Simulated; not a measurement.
**NaLiH2Pd (model structure): what the settings do to the optical spectrum**

Aim: to see which settings the spectrum of NaLiH2Pd (model structure) depends on, and what each costs. The cell was made here by substitution or stacking, whether or not such a phase is known.

Calculated with an electronic-structure code; DFT, PBE, plane-wave PAW, default files, scalar-relativistic, independent-particle optical response without local fields.

## 1. Starting point

The cell holds 5 atoms: 1 Pd, 1 Na, 1 Li and 2 H. Cell: a = 3.309 Å, b = 4.680 Å, c = 30.989 Å, α = 90.0°, β = 90.0°, γ = 45.0°. The Li of the upper face replaced by Na in a single layer of Li2H2Pd. Vacuum lies along c. The height across the vacuum is the one that the program set for its solve, not the one typed.

As a file:

```cif
data_structure
_symmetry_space_group_name_H-M 'P 1'
_symmetry_Int_Tables_number 1
_cell_length_a 3.3093
_cell_length_b 4.6800
_cell_length_c 30.9893
_cell_angle_alpha 90.000
_cell_angle_beta 90.000
_cell_angle_gamma 45.000
_cell_volume 339.37
loop_
_atom_site_label
_atom_site_type_symbol
_atom_site_fract_x
_atom_site_fract_y
_atom_site_fract_z
_atom_site_occupancy
Pd1 Pd 0.00000 0.00000 0.31211 1
Na2 Na 0.00000 0.50000 0.36366 1
Li3 Li 0.00000 0.50000 0.26057 1
H4 H 0.00000 0.00000 0.25412 1
H5 H 0.00000 0.00000 0.37011 1
```

## 2. Relaxation

Spectra hang on bond lengths, so the cell is first brought to its minimum.

This step: DFT, PBE, plane-wave PAW, default files, scalar-relativistic, relaxation.

input.yaml

```yaml
crystal:
  lattice:
    - [3.30926821, 0.0, 0.0]
    - [3.30926821, 3.30926821, 0.0]
    - [0.0, 0.0, 19.34437535]
  atoms:
    - { symbol: Pd, position: [0.0, 0.0, 0.5] }
    - { symbol: Na, position: [0.0, 0.5, 0.58257752] }
    - { symbol: Li, position: [0.0, 0.5, 0.41742248] }
    - { symbol: H, position: [0.0, 0.0, 0.40708786] }
    - { symbol: H, position: [0.0, 0.0, 0.59291214] }
  periodic: [true, true, false]
kpoints:
  mp_grid: { grid: [11, 11, 1] }
scf:
  occupations: { method: fermi_dirac, width: 0.05 }
hamiltonian:
  xc: pbe
  pseudopotentials: { kind: paw }
output:
  forces: true
  stress: true
relax:
  f_tol: 0.02
  max_steps: 50
  cell: {}
```

The run is started by

```sh
dft run input.yaml --threads 4 --pin off --max-ram 8192MiB --backend cpu --events-out ev --progress --plain --runs-dir out
```

Numbers of over 12 decimals in the logs are rounded to 6 here.

Output:

```text
[...]
cell:  # Å, volume = 334.6351 Å³
    - [3.286092, 0, 0.0]
    - [3.286092, 3.286092, 0.0]
    - [0.0, 0.0, 30.989309]
  atoms:
    - { symbol: Pd, position: [-5.827990963416459e-18, 0, 0.308910] }
    - { symbol: Na, position: [0.0, 0.5, 0.365717] }
    - { symbol: Li, position: [0.0, 0.5, 0.265854] }
    - { symbol: H, position: [2.112841976417464e-18, 0, 0.255277] }
    - { symbol: H, position: [-9.64507686891414e-18, 0, 0.364811] }
[key lines of the parts left out:]
SCF converged after 7 iterations
Free energy (F): -8697.030791 eV
Fermi energy:    -2.079510 eV
P = ½ c Tr σ = -0.0020 N/m
```

The job ended after 7.9 s (4 threads of AMD EPYC 9R45, shared host; peak memory 0.8 GiB; 29 s of CPU time).

With the open boundary the program solves in a cell lengthened to 31.0 Å along the normal; volumes below are of that cell.

Relaxation path:

| step | energy less that of the first step (eV) | largest force component (eV/Å) | volume (Å³) |
| --- | --- | --- | --- |
| 1 | 0.0000 | 0.8134 | 339.37 |
| 2 | -0.1635 | 0.1274 | 338.43 |
| 3 | -0.1656 | 0.0960 | 336.83 |
| 4 | -0.1664 | 0.0083 | 336.47 |
| 5 | -0.1666 | 0.0033 | 335.70 |
| 6 | -0.1667 | 0.0043 | 334.63 |
| 7* | -0.1663 | 0.0043 | 334.63 |

Relaxation steps marked * repeat the geometry before them on a plane-wave basis chosen anew for their cell, so energy and pressure can jump there.

Forces are held to the 8 operations that the run works with; a distortion that breaks them can't arise in this run.

| cell as run | before | after | change |
| --- | --- | --- | --- |
| a (Å) | 3.309 | 3.286 | -0.7 % |
| b (Å) | 4.680 | 4.647 | -0.7 % |

The atoms that moved most (Å, along periodic axes as changes of fractional coordinates times the final cell, across vacuum about the mean position):

| atom | dx | dy | dz | length |
| --- | --- | --- | --- | --- |
| H5 | 0.000 | 0.000 | -0.164 | 0.164 |
| Li3 | 0.000 | 0.000 | 0.164 | 0.164 |
| Pd1 | 0.000 | 0.000 | -0.099 | 0.099 |
| Na2 | 0.000 | 0.000 | 0.064 | 0.064 |
| H4 | 0.000 | 0.000 | 0.036 | 0.036 |

The relaxation ends with a largest force component of 0.0043 eV/Å.

## 3. Spectrum

With the density converged, the vertical transitions are summed over the zone.

This step: DFT, PBE, plane-wave PAW, default files, scalar-relativistic, independent-particle optical response without local fields.

input.yaml

```yaml
crystal:
  lattice:
    - [3.2860923912, 0.0, 0.0]
    - [3.2860923912, 3.2860923912, 0.0]
    - [0.0, 0.0, 30.9893092429]
  atoms:
    - { symbol: Pd, position: [0.0, 0.0, 0.3089104418] }
    - { symbol: Na, position: [0.0, 0.5, 0.3657170803] }
    - { symbol: Li, position: [0.0, 0.5, 0.2658535048] }
    - { symbol: H, position: [0.0, 0.0, 0.2552766737] }
    - { symbol: H, position: [0.0, 0.0, 0.3648107521] }
  periodic: [true, true, false]
kpoints:
  mp_grid: { grid: [15, 15, 1] }
scf:
  occupations: { method: fermi_dirac, width: 0.05 }
hamiltonian:
  xc: pbe
  pseudopotentials: { kind: paw }
output:
  optics:
    e_range: [0, 12]
    de: 0.05
    sigma: 0.1
    drude_damping: 0.1
    nscf_kmesh: { grid: [22, 22, 1] }
    bands: { spectra_wanted_up_to: 12 }
```

Output:

```text
[...]
Crystal: 5 atoms, lattice volume = 334.635 Å³
Basis set: ecut = 420 eV, 6655 PW (Γ)
Bands: 21, of which v1, the nominal top of the filled ones, is band 16 counted from 1 (15 counted from 0)
[...]
k-points: 36 of 225
[...]
SCF 1 converged in 13 iterations: F = -8697.026423 eV  dr2 = 1.19e-12
[...]
SCF converged after 13 iterations
Free energy (F): -8697.026423 eV
[...]
Fermi energy:    -2.068095 eV
[...]
(head of the table of spectra)
# intraband_term = drude
# n_periodic_directions = 2
# eps1_interband_at_0(xx yy zz xy xz yz) = 5.800640 5.800640 1.834229 0.000000 0.000000 0.000000
# eps1_interband_at_0_completed(xx yy zz) = 5.833076 5.833076 1.863815
# k_sum = mesh_cells
# eps2_relative_error = 0.0016
# drude_weight_relative_error = 0.0014
# eps1_interband_at_0_relative_error = 0.0098
# f_sum_interband_n_eff(xx yy zz) = 10.555072 10.555072 12.081033
# f_sum_interband_n_eff_momentum_only(xx yy zz) = 7.388181 7.388181 8.384361
# fermi_ev = -2.092902
# fermi_mp_grid = 22 22 1
# fermi_mp_shift = 0 0 0
# occupation_method = fermi_dirac
# smearing_width_ev = 5e-2
# drude_damping_ev = 1e-1
# drude_plasma_energy_squared_ev2(xx yy zz xy xz yz) = 2.769292 2.769292 0.000000 0.000000 0.000000 0.000000
# drude_plasma_energy_ev(xx yy zz) = 1.664119 1.664119 0.000000
# f_sum_intraband_n_eff(xx yy zz) = 0.672087 0.672087 0.000000
# f_sum_n_eff(xx yy zz) = 11.227159 11.227159 12.081033 of n_electrons = 32.000000
```

Run time: 34 s. Hardware: 4 threads; peak memory 2.7 GiB.

Numbers from this step:

```
strongest absorbance peak                           : 1.277 eV
peak absorbance                                     : 9.901 %
bands summed                                        : 77
spectra valid up to                                 : 17.85 eV
program's estimate of the k-sum error in Im epsilon : 0.16 %
electrons in the f-sum                              : 11.23
```

The absorbance of the free sheet, E ∥ x or y has structure finer than the step of the table below, so its rows give means over 0.5 eV, whole bins alone (the curve runs from 0.3 to 12 eV). Peaks (eV: height): 1.30: 9.81, 3.45: 2.55, 6.95: 7.05, 9.35: 6.60, 10.15: 7.78, 11.20: 8.15.

The absorbance of the free sheet, E ∥ x or y by photon energy; means over each step:

photon energy (eV), absorbance of the free sheet, E ∥ x or y (%) and a bar from the least value:
```
      1.0       7.36 ##############################
      1.5       6.47 ##########################
      2.0       2.07 ####
      2.5       1.66 ##
      3.0       1.99 ####
      3.5       2.11 #####
      4.0       1.52 ##
      4.5       1.15 
      5.0       1.27 #
      5.5       1.33 #
      6.0       2.50 ######
      6.5       3.81 #############
      7.0       6.11 ########################
      7.5       4.76 #################
      8.0       4.63 #################
      8.5       4.45 ################
      9.0       4.59 ################
      9.5       5.86 #######################
     10.0       6.49 ##########################
     10.5       6.95 ############################
     11.0       7.40 ##############################
     11.5       5.42 ####################
```

## 4. Biaxial strain, x -4.0 %, y -4.0 %

How does the response follow a deformation of the cell?

Changes to input.yaml since step 3:

```diff
@@ -2,4 +2,4 @@
   lattice:
-    - [3.2860923912, 0.0, 0.0]
-    - [3.2860923912, 3.2860923912, 0.0]
+    - [3.1546486955, 0.0, 0.0]
+    - [3.1546486955, 3.1546486955, 0.0]
     - [0.0, 0.0, 30.9893092429]
@@ -13,3 +13,3 @@
 kpoints:
-  mp_grid: { grid: [15, 15, 1] }
+  mp_grid: { grid: [16, 16, 1] }
 scf:
```

Output:

```text
[...]
Crystal: 5 atoms, lattice volume = 308.400 Å³
Basis set: ecut = 420 eV, 6063 PW (Γ)
Bands: 21, of which v1, the nominal top of the filled ones, is band 16 counted from 1 (15 counted from 0)
[...]
k-points: 45 of 256
[...]
SCF 1 converged in 13 iterations: F = -8696.962435 eV  dr2 = 2.28e-12
[...]
SCF converged after 13 iterations
Free energy (F): -8696.962435 eV
[...]
Fermi energy:    -2.176267 eV
[...]
(head of the table of spectra)
# intraband_term = drude
# n_periodic_directions = 2
[...]
# eps1_interband_at_0_completed(xx yy zz) = 8.462551 8.462551 2.089807
# k_sum = mesh_cells
# eps2_relative_error = 0.0023
# drude_weight_relative_error = 0.0086
# eps1_interband_at_0_relative_error = 0.0052
# f_sum_interband_n_eff(xx yy zz) = 10.726867 10.726867 12.249840
# f_sum_interband_n_eff_momentum_only(xx yy zz) = 7.488036 7.488036 8.464104
# fermi_ev = -2.160047
# fermi_mp_grid = 22 22 1
# fermi_mp_shift = 0 0 0
# occupation_method = fermi_dirac
# smearing_width_ev = 5e-2
# drude_damping_ev = 1e-1
[...]
# drude_plasma_energy_ev(xx yy zz) = 1.796321 1.796321 0.000000
# f_sum_intraband_n_eff(xx yy zz) = 0.721717 0.721717 0.000000
# f_sum_n_eff(xx yy zz) = 11.448585 11.448585 12.249840 of n_electrons = 32.000000
```

It took 31 s on 4 threads; peak memory 2.6 GiB.

Read-outs, printed or worked out from the files:

| Quantity | Value |
| --- | --- |
| strongest absorbance peak | 11.11 eV |
| peak absorbance | 8.349 % |
| bands summed | 73 |
| spectra valid up to | 17.52 eV |
| program's estimate of the k-sum error in Im epsilon | 0.23 % |
| electrons in the f-sum | 11.45 |

The atoms keep their fractional positions in the strained cell; they aren't relaxed.

The absorbance of the free sheet has structure finer than the step of the table below, so its rows give means over 0.5 eV, whole bins alone (the curve runs from 0.3 to 12 eV). Peaks (eV: height): base run 1.30: 9.81, 3.45: 2.55, 6.95: 7.05, 9.35: 6.60, 10.15: 7.78, 11.20: 8.15; biaxial strain, x -4.0 %, y -4.0 % 1.20: 8.27, 7.30: 7.21, 8.05: 5.41, 9.10: 5.19, 9.90: 6.82, 11.10: 8.35, 11.70: 8.32.

The runs together. The absorbance of the free sheet by photon energy; means over each step:

| photon energy (eV) | base run (%) | biaxial strain, x -4.0 %, y -4.0 % (%) |
| --- | --- | --- |
| 1.0 | 7.36 | 7.37 |
| 1.5 | 6.47 | 5.87 |
| 2.0 | 2.07 | 2.13 |
| 2.5 | 1.66 | 1.52 |
| 3.0 | 1.99 | 2.04 |
| 3.5 | 2.11 | 2.41 |
| 4.0 | 1.52 | 1.62 |
| 4.5 | 1.15 | 1.37 |
| 5.0 | 1.27 | 1.27 |
| 5.5 | 1.33 | 1.40 |
| 6.0 | 2.50 | 1.67 |
| 6.5 | 3.81 | 3.32 |
| 7.0 | 6.11 | 4.59 |
| 7.5 | 4.76 | 6.13 |
| 8.0 | 4.63 | 4.67 |
| 8.5 | 4.45 | 4.85 |
| 9.0 | 4.59 | 4.79 |
| 9.5 | 5.86 | 5.06 |
| 10.0 | 6.49 | 6.22 |
| 10.5 | 6.95 | 7.15 |
| 11.0 | 7.40 | 7.85 |
| 11.5 | 5.42 | 7.71 |

## 5. Uniaxial strain, x -4.0 %

Changes to input.yaml since step 4:

```diff
@@ -3,3 +3,3 @@
     - [3.1546486955, 0.0, 0.0]
-    - [3.1546486955, 3.1546486955, 0.0]
+    - [3.1546486955, 3.2860923912, 0.0]
     - [0.0, 0.0, 30.9893092429]
@@ -13,3 +13,3 @@
 kpoints:
-  mp_grid: { grid: [16, 16, 1] }
+  mp_grid: { grid: [15, 15, 1] }
 scf:
```

Output:

```text
[...]
Crystal: 5 atoms, lattice volume = 321.250 Å³
Basis set: ecut = 420 eV, 6335 PW (Γ)
Bands: 21, of which v1, the nominal top of the filled ones, is band 16 counted from 1 (15 counted from 0)
[...]
k-points: 64 of 225
[...]
SCF 1 converged in 13 iterations: F = -8697.005873 eV  dr2 = 1.96e-12
[...]
SCF converged after 13 iterations
Free energy (F): -8697.005873 eV
[...]
Fermi energy:    -2.123191 eV
[...]
(head of the table of spectra)
# intraband_term = drude
# n_periodic_directions = 2
[...]
# eps1_interband_at_0_completed(xx yy zz) = 12.945919 4.766165 1.963195
# k_sum = mesh_cells
# eps2_relative_error = 0.0013
# drude_weight_relative_error = 0.0126
# eps1_interband_at_0_relative_error = 0.0081
# f_sum_interband_n_eff(xx yy zz) = 10.586967 10.672232 12.164931
# f_sum_interband_n_eff_momentum_only(xx yy zz) = 7.409342 7.444532 8.425477
# fermi_ev = -2.133325
# fermi_mp_grid = 22 22 1
# fermi_mp_shift = 0 0 0
# occupation_method = fermi_dirac
# smearing_width_ev = 5e-2
# drude_damping_ev = 1e-1
[...]
# drude_plasma_energy_ev(xx yy zz) = 1.790982 1.700541 0.000000
# f_sum_intraband_n_eff(xx yy zz) = 0.747327 0.673756 0.000000
# f_sum_n_eff(xx yy zz) = 11.334294 11.345988 12.164931 of n_electrons = 32.000000
```

The job ended after 60 s (4 threads; peak memory 3.7 GiB).

Numbers from this step:

| Quantity | Value |
| --- | --- |
| strongest absorbance peak | 11.71 eV |
| peak absorbance | 7.925 % |
| bands summed | 75 |
| spectra valid up to | 17.57 eV |
| program's estimate of the k-sum error in Im epsilon | 0.13 % |
| electrons in the f-sum | 11.33 |

The atoms keep their fractional positions in the strained cell; they aren't relaxed.

## 6. Settings drawn wide

A setting or two is moved away from the usual value to see whether the spectrum cares.

Changes to input.yaml since step 5:

```diff
@@ -2,4 +2,4 @@
   lattice:
-    - [3.1546486955, 0.0, 0.0]
-    - [3.1546486955, 3.2860923912, 0.0]
+    - [3.2860923912, 0.0, 0.0]
+    - [3.2860923912, 3.2860923912, 0.0]
     - [0.0, 0.0, 30.9893092429]
@@ -15,3 +15,3 @@
 scf:
-  occupations: { method: fermi_dirac, width: 0.05 }
+  occupations: { method: cold, width: 0.01 }
 hamiltonian:
```

Output:

```text
[...]
Crystal: 5 atoms, lattice volume = 334.635 Å³
Basis set: ecut = 420 eV, 6655 PW (Γ)
Bands: 21, of which v1, the nominal top of the filled ones, is band 16 counted from 1 (15 counted from 0)
[...]
k-points: 36 of 225
[...]
SCF 1 converged in 23 iterations: F = -8697.020124 eV  dr2 = 6.51e-12
[...]
SCF converged after 23 iterations
[...]
Free energy (F): -8697.020124 eV
[...]
Fermi energy:    -2.042209 eV
[...]
(head of the table of spectra)
# intraband_term = drude
# n_periodic_directions = 2
[...]
# eps1_interband_at_0_completed(xx yy zz) = 5.512380 5.512380 1.855952
# k_sum = mesh_cells
# eps2_relative_error = 0.0010
# drude_weight_relative_error = 0.0381
# eps1_interband_at_0_relative_error = 0.0037
# f_sum_interband_n_eff(xx yy zz) = 10.073284 10.073284 11.667131
# f_sum_interband_n_eff_momentum_only(xx yy zz) = 7.100136 7.100136 8.104885
# fermi_ev = -2.058572
# fermi_mp_grid = 22 22 1
# fermi_mp_shift = 0 0 0
# occupation_method = cold
# smearing_width_ev = 1e-2
# drude_damping_ev = 1e-1
[...]
# drude_plasma_energy_ev(xx yy zz) = 1.707087 1.707087 0.000000
# f_sum_intraband_n_eff(xx yy zz) = 0.707242 0.707242 0.000000
# f_sum_n_eff(xx yy zz) = 10.780526 10.780526 11.667131 of n_electrons = 32.000000
```

Elapsed: 47 s, on 4 threads; peak memory 2.7 GiB; 3.1 min of CPU time.

This step gave:

* strongest absorbance peak: 1.277 eV
* peak absorbance: 9.923 %
* bands summed: 71
* spectra valid up to: 16.42 eV
* program's estimate of the k-sum error in Im epsilon: 0.1 %
* electrons in the f-sum: 10.78

[end of part 1 of 2]

[Logs are printed without paths, hosts, clocks, repeated set-up lines and the standing remarks that a program may print on its own settings, such as how far it seeks lower states.]

[Hosts, paths, dates, database ids (printed as entryN), source tags and the programs' standing remarks are cut or masked in the printed files.]
